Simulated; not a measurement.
# Magnetic state of Ni3Pt from several starts

Aim: find out whether Ni3Pt carries moments, and which collinear order costs least.

Program: an electronic-structure code. Level of theory: PBEsol; plane-wave spin-polarised DFT, collinear, default PAW files, self-consistent single point. Results are calculated unless marked as measured.

## (1) The structure

The structure is cubic, space group Pm-3m (No. 221). The conventional cell has a = 3.625 Å, b = 3.625 Å, c = 3.625 Å, α = 90.00°, β = 90.00°, γ = 90.00°. Nearest to Ni lie 8 Ni at 2.56 Å and 4 Pt at 2.56 Å. Nearest to Pt lie 12 Ni at 2.56 Å. Farther neighbours are not listed.

## (2) Run 1 (ferro +++)

A self-consistent run from these starting moments shows which magnetic state they lead to.

All moments start parallel, the simplest order.

Contents of input.yaml:

```yaml
crystal:
  lattice:
    - [3.62456679, 0.0, 0.0]
    - [0.0, 3.62456679, 0.0]
    - [0.0, 0.0, 3.62456679]
  atoms:
    - { symbol: Ni, position: [0.5, 0.0, 0.5], spin: 1.0 }
    - { symbol: Ni, position: [0.0, 0.5, 0.5], spin: 1.0 }
    - { symbol: Ni, position: [0.5, 0.5, 0.0], spin: 1.0 }
    - { symbol: Pt, position: [0.0, 0.0, 0.0] }
magnetization:
  spin_polarized: true
kpoints:
  mp_grid: { grid: [10, 10, 10] }
hamiltonian:
  xc: pbesol
scf:
  occupations: { method: fermi_dirac, width: 0.1 }
checkpoint:
  write: ground.run
  compress: false
  write_wavefunctions: false
  write_every: 100000
```

Command:

```bash
$ dft run input.yaml --threads 4 --pin off --max-ram 8192MiB --backend cpu --events-out ev --progress --plain --runs-dir out
```

Numbers of over 12 decimals in the logs are rounded to 6 here.

The program printed:

```text
Engine: dft, aarch64-unknown-linux-gnu
Pseudopotentials: kind: paw
Pseudopotential: Ni, paw, valence charge 18, recommended cutoff 420 eV (normal), Ni.paw
Pseudopotential: Pt, paw, valence charge 18, recommended cutoff 420 eV (normal), Pt.paw
Functional definition: PBEsol
  exchange = pbesol_x
  correlation = pbesol_c
Crystal: 4 atoms, lattice volume = 47.618 Å³
Basis set: ecut = 420 eV, 925 PW (Γ)
Bands: 45, of which v1, the nominal top of the filled ones, is band 36 counted from 1 (35 counted from 0)
Symmetry: 48 space group operations
Space group: Pm-3m (ITA 221), of the structure as read, at distance tolerance 3.6e-5 Å
Magnetic group: BNS 221.92 (UNI 1594), of the structure as read, at distance tolerance 3.6e-5 Å
k-points: 56 of 1000
Non-local potential: Ni, projectors of the file, l = 0: 3, l = 1: 2, l = 2: 3, l = 3: 1
Non-local potential: Pt, projectors of the file, l = 0: 3, l = 1: 2, l = 2: 2, l = 3: 1
PAW form: soft (Blöchl's): semilocal exchange-correlation on the pseudo side does not see the compensation charge
PAW frozen core: Ni, regenerated for the run's functional, and the local potential with it (the file was generated under x = pbe(κ = 0.804, μ = 0.219515), c = pbe(β = 0.066725))
PAW frozen core: Pt, regenerated for the run's functional, and the local potential with it (the file was generated under x = pbe(κ = 0.804, μ = 0.219515), c = pbe(β = 0.066725))
PAW one-centre angular grid: Ni, 590 points (default); XC on 64 Gauss nodes
PAW one-centre angular grid: Pt, 590 points (default); XC on 64 Gauss nodes
Initial density: superposition of atomic densities (chi_scale 0.1, normalization cell)
Starting moments: Σ|m| = 3 μB on 3 of 4 sites
Initial wavefunctions: pseudopotential atomic-orbital guess
Functional: x = pbesol(κ = 0.804, μ = 0.123457), c = pbesol(β = 0.046)
SCF iter   1: F=—  HF=-29796.833873 eV  |F-HF|=—  |Δ(HF+E_count)|=         —  Δρ=6.37e-2 (↑5.27e-2 ↓6.37e-2)  dr2=8.40e0  dr2_m=1.42e-1  M=2.466 μB ∫|m|=2.553 μB  β_m=0.30  ethr=3.10e-3  ⟨swp⟩=5.5  Hψ=16028  notcnv=0  defer=51
Mixer restart at iter 1: flushing history
preconditioner: auto → Kerker (q_TF=auto, 2.923 Å⁻¹)  [metal: Δε(μ)=0.007 eV  Ē_g=8.727 eV  σ=0.100 eV  W_gap=0.02  n_scr=18 (ndim 8)  ℏωp=34.0 eV  f_vac=0.000  D(μ)=6.83/eV (n_scr^D=92)]
spin=Collinear: Kerker preconditioning applied to the charge; magnetization (m = ρ↑ − ρ↓) channel mixes plain (no charge-response kernel on spin).
SCF iter   2: F=—  HF=-29797.024042 eV  |F-HF|=—  |Δ(HF+E_count)|=   1.90e-1  Δρ=4.59e-2 (↑2.63e-2 ↓4.59e-2)  dr2=3.33e0  dr2_m=1.29e-1  M=2.358 μB ∫|m|=2.475 μB  β_m=0.50  ethr=3.10e-3  ⟨swp⟩=2.0  Hψ=6746  notcnv=0  defer=156
SCF iter   3: F=—  HF=-29798.949413 eV  |F-HF|=—  |Δ(HF+E_count)|=    1.93e0  Δρ=1.05e-2 (↑1.05e-2 ↓1.05e-2)  dr2=7.64e-2  dr2_m=6.80e-3  M=2.412 μB ∫|m|=2.597 μB  β_m=0.48  ethr=3.10e-3  ⟨swp⟩=2.8  Hψ=8604  notcnv=0  defer=155
SCF iter   4: F=—  HF=-29798.970791 eV  |F-HF|=—  |Δ(HF+E_count)|=   2.14e-2  Δρ=2.18e-2 (↑6.83e-3 ↓2.18e-2)  dr2=3.40e-1  dr2_m=3.19e-2  M=2.234 μB ∫|m|=2.423 μB  β_m=0.48  ethr=1.06e-4  ⟨swp⟩=2.0  Hψ=10365  notcnv=0  defer=175
SCF iter   5: F=—  HF=-29799.041644 eV  |F-HF|=—  |Δ(HF+E_count)|=   7.09e-2  Δρ=4.76e-3 (↑4.76e-3 ↓3.39e-3)  dr2=9.00e-3  dr2_m=2.35e-3  M=2.176 μB ∫|m|=2.404 μB  β_m=0.73  ethr=1.06e-4  ⟨swp⟩=2.4  Hψ=9570  notcnv=0  defer=175
SCF iter   6: F=—  HF=-29799.087188 eV  |F-HF|=—  |Δ(HF+E_count)|=         —  Δρ=4.23e-3 (↑1.22e-3 ↓4.23e-3)  dr2=3.79e-3  dr2_m=2.36e-3  M=2.250 μB ∫|m|=2.468 μB  β_m=0.73  ethr=1.25e-5  ⟨swp⟩=2.0  Hψ=10440  notcnv=0  defer=178
Mixer restart at iter 6: flushing history
SCF iter   7: F=—  HF=-29799.089381 eV  |F-HF|=—  |Δ(HF+E_count)|=   2.19e-3  Δρ=1.37e-3 (↑1.37e-3 ↓1.15e-3)  dr2=1.54e-4  dr2_m=6.43e-4  M=2.261 μB ∫|m|=2.480 μB  β_m=0.86  ethr=5.27e-6  ⟨swp⟩=2.5  Hψ=9157  notcnv=0  defer=181
SCF iter   8: F=—  HF=-29799.090384 eV  |F-HF|=—  |Δ(HF+E_count)|=   1.00e-3  Δρ=3.20e-3 (↑1.09e-3 ↓3.20e-3)  dr2=5.08e-3  dr2_m=5.35e-4  M=2.283 μB ∫|m|=2.504 μB  β_m=0.86  ethr=2.14e-7  ⟨swp⟩=2.8  Hψ=9726  notcnv=0  defer=179
SCF iter   9: F=—  HF=-29799.089166 eV  |F-HF|=—  |Δ(HF+E_count)|=   1.22e-3  Δρ=6.56e-4 (↑3.27e-4 ↓6.56e-4)  dr2=2.00e-4  dr2_m=1.63e-5  M=2.280 μB ∫|m|=2.502 μB  β_m=0.93  ethr=2.14e-7  ⟨swp⟩=2.9  Hψ=9948  notcnv=0  defer=181
SCF iter  10: F=—  HF=-29799.089251 eV  |F-HF|=—  |Δ(HF+E_count)|=   8.54e-5  Δρ=3.05e-4 (↑1.27e-4 ↓3.05e-4)  dr2=5.79e-5  dr2_m=3.91e-6  M=2.276 μB ∫|m|=2.498 μB  β_m=0.94  ethr=2.14e-7  ⟨swp⟩=2.2  Hψ=6797  notcnv=0  defer=181
SCF iter  11: F=—  HF=-29799.089244 eV  |F-HF|=—  |Δ(HF+E_count)|=   6.95e-6  Δρ=3.27e-5 (↑3.27e-5 ↓2.46e-5)  dr2=1.06e-6  dr2_m=1.55e-8  M=2.277 μB ∫|m|=2.498 μB  β_m=0.91  ethr=8.04e-8  ⟨swp⟩=2.0  Hψ=6204  notcnv=0  defer=181
SCF iter  12: F=—  HF=-29799.089244 eV  |F-HF|=—  |Δ(HF+E_count)|=   2.26e-7  Δρ=9.09e-6 (↑8.14e-6 ↓9.09e-6)  dr2=6.03e-8  dr2_m=2.08e-8  M=2.277 μB ∫|m|=2.499 μB  β_m=0.96  ethr=1.47e-9  ⟨swp⟩=2.3  Hψ=7193  notcnv=0  defer=181
SCF iter  13: F=—  HF=-29799.089244 eV  |F-HF|=—  |Δ(HF+E_count)|=   3.48e-9  Δρ=1.71e-6 (↑1.06e-6 ↓1.71e-6)  dr2=3.22e-9  dr2_m=1.15e-10  M=2.277 μB ∫|m|=2.499 μB  β_m=0.98  ethr=8.37e-11  ⟨swp⟩=2.0  Hψ=7548  notcnv=0  defer=181
SCF iter  14: F=-29799.089244 eV  HF=-29799.089244 eV  |F-HF|=5.31e-10  |Δ(HF+E_count)|=  6.26e-10  Δρ=7.52e-7 (↑4.63e-7 ↓7.52e-7)  dr2=6.55e-10  dr2_m=6.02e-11  M=2.277 μB ∫|m|=2.499 μB  ethr=4.48e-12  ⟨swp⟩=1.8  Hψ=12752  notcnv=0
SCF 1 converged in 14 iterations: F = -29799.089244 eV  dr2 = 6.55e-10
  greatest PAW one-centre occupation: 1.001 electrons in one spin orbital (limit 2), on the Ni atom at site 2 (counted from 0), in its partial waves of l = 1
SCF converged after 14 iterations
Magnetization: 2.2769 μB (37.1385 up, 34.8615 down)
Absolute magnetization: 2.5006 μB (∫|ρ↑−ρ↓|, with the PAW one-centre terms)
Spin contamination: 0.0215 ħ² per cell (⟨S²⟩ above its minimum at these occupations)
Per-site moments (μB) at R_I (Å): [(0.685455, 1.057219), (0.685455, 1.057219), (0.685455, 1.057219), (0.312983, 1.057219)]
Free energy (F): -29799.089244 eV
Harris-Foulkes:  -29799.089244 eV  (|F-HF|=5.31e-10)
Internal energy: -29798.877150 eV  (E = F + TS)
E sigma→0 (E₀):  -29798.983197 eV
Entropy (-TS):   -0.212094 eV (-53.023 meV/atom)
Fermi energy:    19.707028 eV
--- Per-component energies (eV) ---
  E_band       = -960.586050
  E_kinetic    = 1485.274108
  E_local      = -11894.468562  (includes V_loc(G=0)·N_el)
  E_nonlocal   = 2114.818392
  E_hartree    = 4914.227851
  E_xc         = -513.910109
  E_vxc        = -630.567474  (∫ρ·V_xc dr)
  E_paw        = -14102.575340  (= ΣΔE_a)
  E_vpaw       = -1864.100118  (= ΣTr[D̂ρ^β])
  E_aug_tail   = 0.001783  (compensation charges beyond the density's cutoff)
  E_ewald      = -11803.124121
  E_core_change = 0.878848  (= ΣΔE_core)
  E_smearing   = -0.212094  (= −TS)
  E_closure    = 0.000000  (closes the sum)
  Σ components = -29799.089244   (vs F -29799.089244, Δ=0.00e0)
```

Wall time 6.6 s (4 threads of Arm Neoverse V1, shared host); peak memory 0.54 GiB.

The column dr2 measures how far the density is from self-consistency, as an energy; F and HF (Harris–Foulkes) agree once it is small.

Site moment by atom:

```
atom  site moment (μB)
 Ni1             0.685
 Ni2             0.685
 Ni3             0.685
 Pt4             0.313
```

The run ends ferromagnetic, with moments up to 0.685 μB.

## (3) Run 2 (antiferro q=(0,0,1/2) +−−++−)

Wavevectors q are in fractions of the reciprocal vectors of the first cell as typed.

Now an order with opposed moments, at the same cutoff and smearing.

The cell is doubled to 8 atoms to hold this order.

input.yaml, the sections that differ from step 2:

```yaml
crystal:
  lattice:
    - [3.62456679, 0.0, 0.0]
    - [0.0, 3.62456679, 0.0]
    - [0.0, 0.0, 7.24913358]
  atoms:
    - { symbol: Ni, position: [0.5, 0.0, 0.25], spin: 1.0 }
    - { symbol: Ni, position: [0.5, 0.0, 0.75], spin: -1.0 }
    - { symbol: Ni, position: [0.0, 0.5, 0.25], spin: -1.0 }
    - { symbol: Ni, position: [0.0, 0.5, 0.75], spin: 1.0 }
    - { symbol: Ni, position: [0.5, 0.5, 0.0], spin: 1.0 }
    - { symbol: Ni, position: [0.5, 0.5, 0.5], spin: -1.0 }
    - { symbol: Pt, position: [0.0, 0.0, 0.0] }
    - { symbol: Pt, position: [0.0, 0.0, 0.5] }
kpoints:
  mp_grid: { grid: [10, 10, 5] }
output:
  write_density: true
  write_potential: true
  elf: true
  volumetric_format: npy
# magnetization, hamiltonian, scf, checkpoint: as in step 2
```

The program printed:

```text
Engine: dft, aarch64-unknown-linux-gnu
Pseudopotentials: kind: paw
Pseudopotential: Ni, paw, valence charge 18, recommended cutoff 420 eV (normal), Ni.paw
Pseudopotential: Pt, paw, valence charge 18, recommended cutoff 420 eV (normal), Pt.paw
Functional definition: PBEsol
  exchange = pbesol_x
  correlation = pbesol_c
Crystal: 8 atoms, lattice volume = 95.235 Å³
Basis set: ecut = 420 eV, 1841 PW (Γ)
Bands: 90, of which v1, the nominal top of the filled ones, is band 72 counted from 1 (71 counted from 0)
Symmetry: 8 space group operations
Space group: P-4m2 (ITA 115), of the structure as read, at distance tolerance 4.6e-5 Å
Magnetic group: BNS 115.288 (UNI 948), of the structure as read, at distance tolerance 4.6e-5 Å
k-points: 63 of 500 (time reversal used)
Non-local potential: Ni, projectors of the file, l = 0: 3, l = 1: 2, l = 2: 3, l = 3: 1
Non-local potential: Pt, projectors of the file, l = 0: 3, l = 1: 2, l = 2: 2, l = 3: 1
PAW form: soft (Blöchl's): semilocal exchange-correlation on the pseudo side does not see the compensation charge
PAW frozen core: Ni, regenerated for the run's functional, and the local potential with it (the file was generated under x = pbe(κ = 0.804, μ = 0.219515), c = pbe(β = 0.066725))
PAW frozen core: Pt, regenerated for the run's functional, and the local potential with it (the file was generated under x = pbe(κ = 0.804, μ = 0.219515), c = pbe(β = 0.066725))
PAW one-centre angular grid: Ni, 590 points (default); XC on 64 Gauss nodes
PAW one-centre angular grid: Pt, 590 points (default); XC on 64 Gauss nodes
Initial density: superposition of atomic densities (chi_scale 0.1, normalization cell)
Starting moments: Σ|m| = 6 μB on 6 of 8 sites
Starting magnetic order: antiferromagnet; a translation exchanges its spin sublattices: spin-degenerate at every k-point
Initial wavefunctions: pseudopotential atomic-orbital guess
Functional: x = pbesol(κ = 0.804, μ = 0.123457), c = pbesol(β = 0.046)
SCF iter   1: F=—  HF=-59593.631881 eV  |F-HF|=—  |Δ(HF+E_count)|=         —  Δρ=9.48e-2 (↑9.48e-2 ↓9.48e-2)  dr2=1.79e1  dr2_m=5.03e0  M=0.000 μB ∫|m|=2.034 μB  β_m=0.30  ethr=3.10e-3  ⟨swp⟩=5.0  Hψ=17344  notcnv=0  defer=179
Mixer restart at iter 1: flushing history
preconditioner: auto → Kerker (q_TF=auto, 2.923 Å⁻¹)  [metal: Δε(μ)=0.002 eV  Ē_g=8.617 eV  σ=0.100 eV  W_gap=0.01  n_scr=38 (ndim 8)  ℏωp=34.0 eV  f_vac=0.000  D(μ)=16.24/eV (n_scr^D=296)]
spin=Collinear: Kerker preconditioning applied to the charge; magnetization (m = ρ↑ − ρ↓) channel mixes plain (no charge-response kernel on spin).
[...]
Starting moments: Σ|m| = 14 μB on 8 of 8 sites
[...]
spin=Collinear: Kerker preconditioning applied to the charge; magnetization (m = ρ↑ − ρ↓) channel mixes plain (no charge-response kernel on spin).
[...]
spin-set hold released at iteration 7 (site moments contracting): the magnetisation degrees of freedom join the quasi-Newton model from the next iteration; the mixer history was flushed
[...]
WARN: the starting moments were not kept: 3 of 6 ended reversed and 3 kept their direction, counting a site from 0.1 of the cell's largest site moment. The largest reversed, site 1 (counted from 0, in the order of the report's site_moments_mub), started with -1.0 μB and closes at +6.9e-1 μB in its sphere. The starting moments cancel, and the net magnetisation is 4.6e0 μB in size, over 0.1 of its absolute magnetisatio [...]
SCF converged after 2 iterations
Magnetization: 4.5539 μB (74.2769 up, 69.7231 down)
Absolute magnetization: 5.0012 μB (∫|ρ↑−ρ↓|, with the PAW one-centre terms)
Spin contamination: 0.0430 ħ² per cell (⟨S²⟩ above its minimum at these occupations)
Per-site moments (μB) at R_I (Å): [(0.685452, 1.057219), (0.685460, 1.057219), (0.685460, 1.057219), (0.685452, 1.057219), (0.685468, 1.057219), (0.685423, 1.057219), (0.312979, 1.057219), (0.312980, 1.057219)]
Free energy (F): -59598.178488 eV
Harris-Foulkes:  -59598.178488 eV  (|F-HF|=5.23e-8)
Internal energy: -59597.754299 eV  (E = F + TS)
E sigma→0 (E₀):  -59597.966393 eV
Entropy (-TS):   -0.424189 eV (-53.024 meV/atom)
Fermi energy:    19.707023 eV
--- Per-component energies (eV) ---
  E_band       = -1921.172853
  E_kinetic    = 2970.548665
  E_local      = -23788.938433  (includes V_loc(G=0)·N_el)
  E_nonlocal   = 4229.637150
  E_hartree    = 9828.456356
  E_xc         = -1027.820249
  E_vxc        = -1261.134982  (∫ρ·V_xc dr)
  E_paw        = -28205.150809  (= ΣΔE_a)
  E_vpaw       = -3728.200535  (= ΣTr[D̂ρ^β])
  E_aug_tail   = 0.003566  (compensation charges beyond the density's cutoff)
  E_ewald      = -23606.248241
  E_core_change = 1.757695  (= ΣΔE_core)
  E_smearing   = -0.424189  (= −TS)
  E_closure    = 0.000000  (closes the sum)
  Σ components = -59598.178488   (vs F -59598.178488, Δ=0.00e0)
--- Band table (eV; the first three rows and the last of 126) ---
  k-point 0 ↑: bands = [... 68 lower, 19.1259, 19.4158, 19.4158, 19.7721, 19.8008, 19.8009, 19.8009, 21.8151, ... 14 higher]
  k-point 1 ↑: bands = [... 68 lower, 19.1258, 19.3316, 19.3642, 19.4931, 19.4931, 19.7746, 19.7978, 21.2097, ... 14 higher]
  k-point 2 ↑: bands = [... 68 lower, 19.1128, 19.1128, 19.1252, 19.1255, 19.2411, 19.7812, 19.7901, 19.9438, ... 14 higher]
  k-point 62 ↓: bands = [... 68 lower, 19.5645, 19.7055, 19.7240, 19.7240, 20.5927, 20.5927, 20.8251, 20.8251, ... 14 higher]
Error: SIGTERM received: cancelled ahead of the end of the searches for a lower state and the checks behind the self-consistent cycle: the result that stood is reported, with what was made of it, and may lie above the state on which the run would have ended. A resume of <dir> goes on from the state saved last, or from a result that was left at `state.next`, and makes the searches and checks that nothing else bars: give the resume the same folder of runs
Name the folder of runs with --runs-dir
```

Run time: 6.4 min. Hardware: 4 threads; peak memory 3.6 GiB.

The run was cut off at its time limit.

The program's message: “Error: SIGTERM received: cancelled ahead of the end of the searches for a lower state and the checks behind the self-consistent cycle: the result that stood is reported, with what was made of it, and …”

## (4) Run 3 (antiferro q=(1/2,1/2,1/2) +−+−+−)

A self-consistent run from these starting moments shows which magnetic state they lead to.

The cell is doubled to 8 atoms to hold this order.

input.yaml, the sections that differ from step 3:

```yaml
crystal:
  lattice:
    - [7.24913358, 0.0, 0.0]
    - [3.62456679, 3.62456679, 0.0]
    - [3.62456679, 0.0, 3.62456679]
  atoms:
    - { symbol: Ni, position: [0.0, 0.0, 0.5], spin: 1.0 }
    - { symbol: Ni, position: [0.5, 0.0, 0.5], spin: -1.0 }
    - { symbol: Ni, position: [0.5, 0.5, 0.5], spin: 1.0 }
    - { symbol: Ni, position: [0.0, 0.5, 0.5], spin: -1.0 }
    - { symbol: Ni, position: [0.0, 0.5, 0.0], spin: 1.0 }
    - { symbol: Ni, position: [0.5, 0.5, 0.0], spin: -1.0 }
    - { symbol: Pt, position: [0.0, 0.0, 0.0] }
    - { symbol: Pt, position: [0.5, 0.0, 0.0] }
kpoints:
  mp_grid: { grid: [5, 10, 10] }
# magnetization, hamiltonian, scf, checkpoint: as in step 3
# output: removed
```

The program printed:

```text
[...]
Crystal: 8 atoms, lattice volume = 95.235 Å³
Basis set: ecut = 420 eV, 1837 PW (Γ)
Bands: 90, of which v1, the nominal top of the filled ones, is band 72 counted from 1 (71 counted from 0)
Symmetry: 12 space group operations
[...]
k-points: 58 of 500
[...]
Starting moments: Σ|m| = 6 μB on 6 of 8 sites
[...]
k-point 0 ↑: bands = [... 68 lower, 19.9863, 20.0171, 20.0171, 20.0298, 20.0298, 20.0298, 20.4580, 20.4580, ... 14 higher]
  k-point 1 ↑: bands = [... 68 lower, 19.9344, 19.9400, 20.1419, 20.1419, 20.2221, 20.2221, 20.4562, 20.4981, ... 14 higher]
  k-point 2 ↑: bands = [... 68 lower, 19.8132, 19.8280, 19.8280, 19.9403, 20.0566, 20.4516, 20.5927, 20.5927, ... 14 higher]
  k-point 57 ↓: bands = [... 68 lower, 18.9835, 19.0092, 19.2904, 19.3306, 19.3339, 19.3688, 20.9073, 21.3441, ... 14 higher]
[key lines of the parts left out:]
SCF converged after 2 iterations
Magnetization: -4.5539 μB (69.7231 up, 74.2769 down)
Free energy (F): -59598.178491 eV
Fermi energy:    19.707025 eV
```

Elapsed: 4.2 min, on 4 threads; peak memory 3.4 GiB; 16 min of CPU time.

Site moment by atom:

```
atom  site moment (μB)
 Ni1            -0.685
 Ni2            -0.685
 Ni3            -0.685
 Ni4            -0.685
 Ni5            -0.685
 Ni6            -0.685
 Pt7            -0.313
 Pt8            -0.313
```

The run ends ferromagnetic, with moments up to 0.685 μB; some typed moments turned over.

(Continued in part 2 of 2.)

[Logs and program files are shortened in this print: banners, set-up blocks, solver, clock and traceback lines can be left out without a mark of their own.]

[Logs are printed without paths, hosts, clocks, repeated set-up lines and the standing remarks that a program may print on its own settings, such as how far it seeks lower states.]

[Hosts, paths, dates, database ids (printed as entryN), source tags and the programs' standing remarks are cut or masked in the printed files.]

[Where a cell is said to come from a database of computed structures, the database is the Materials Project.]
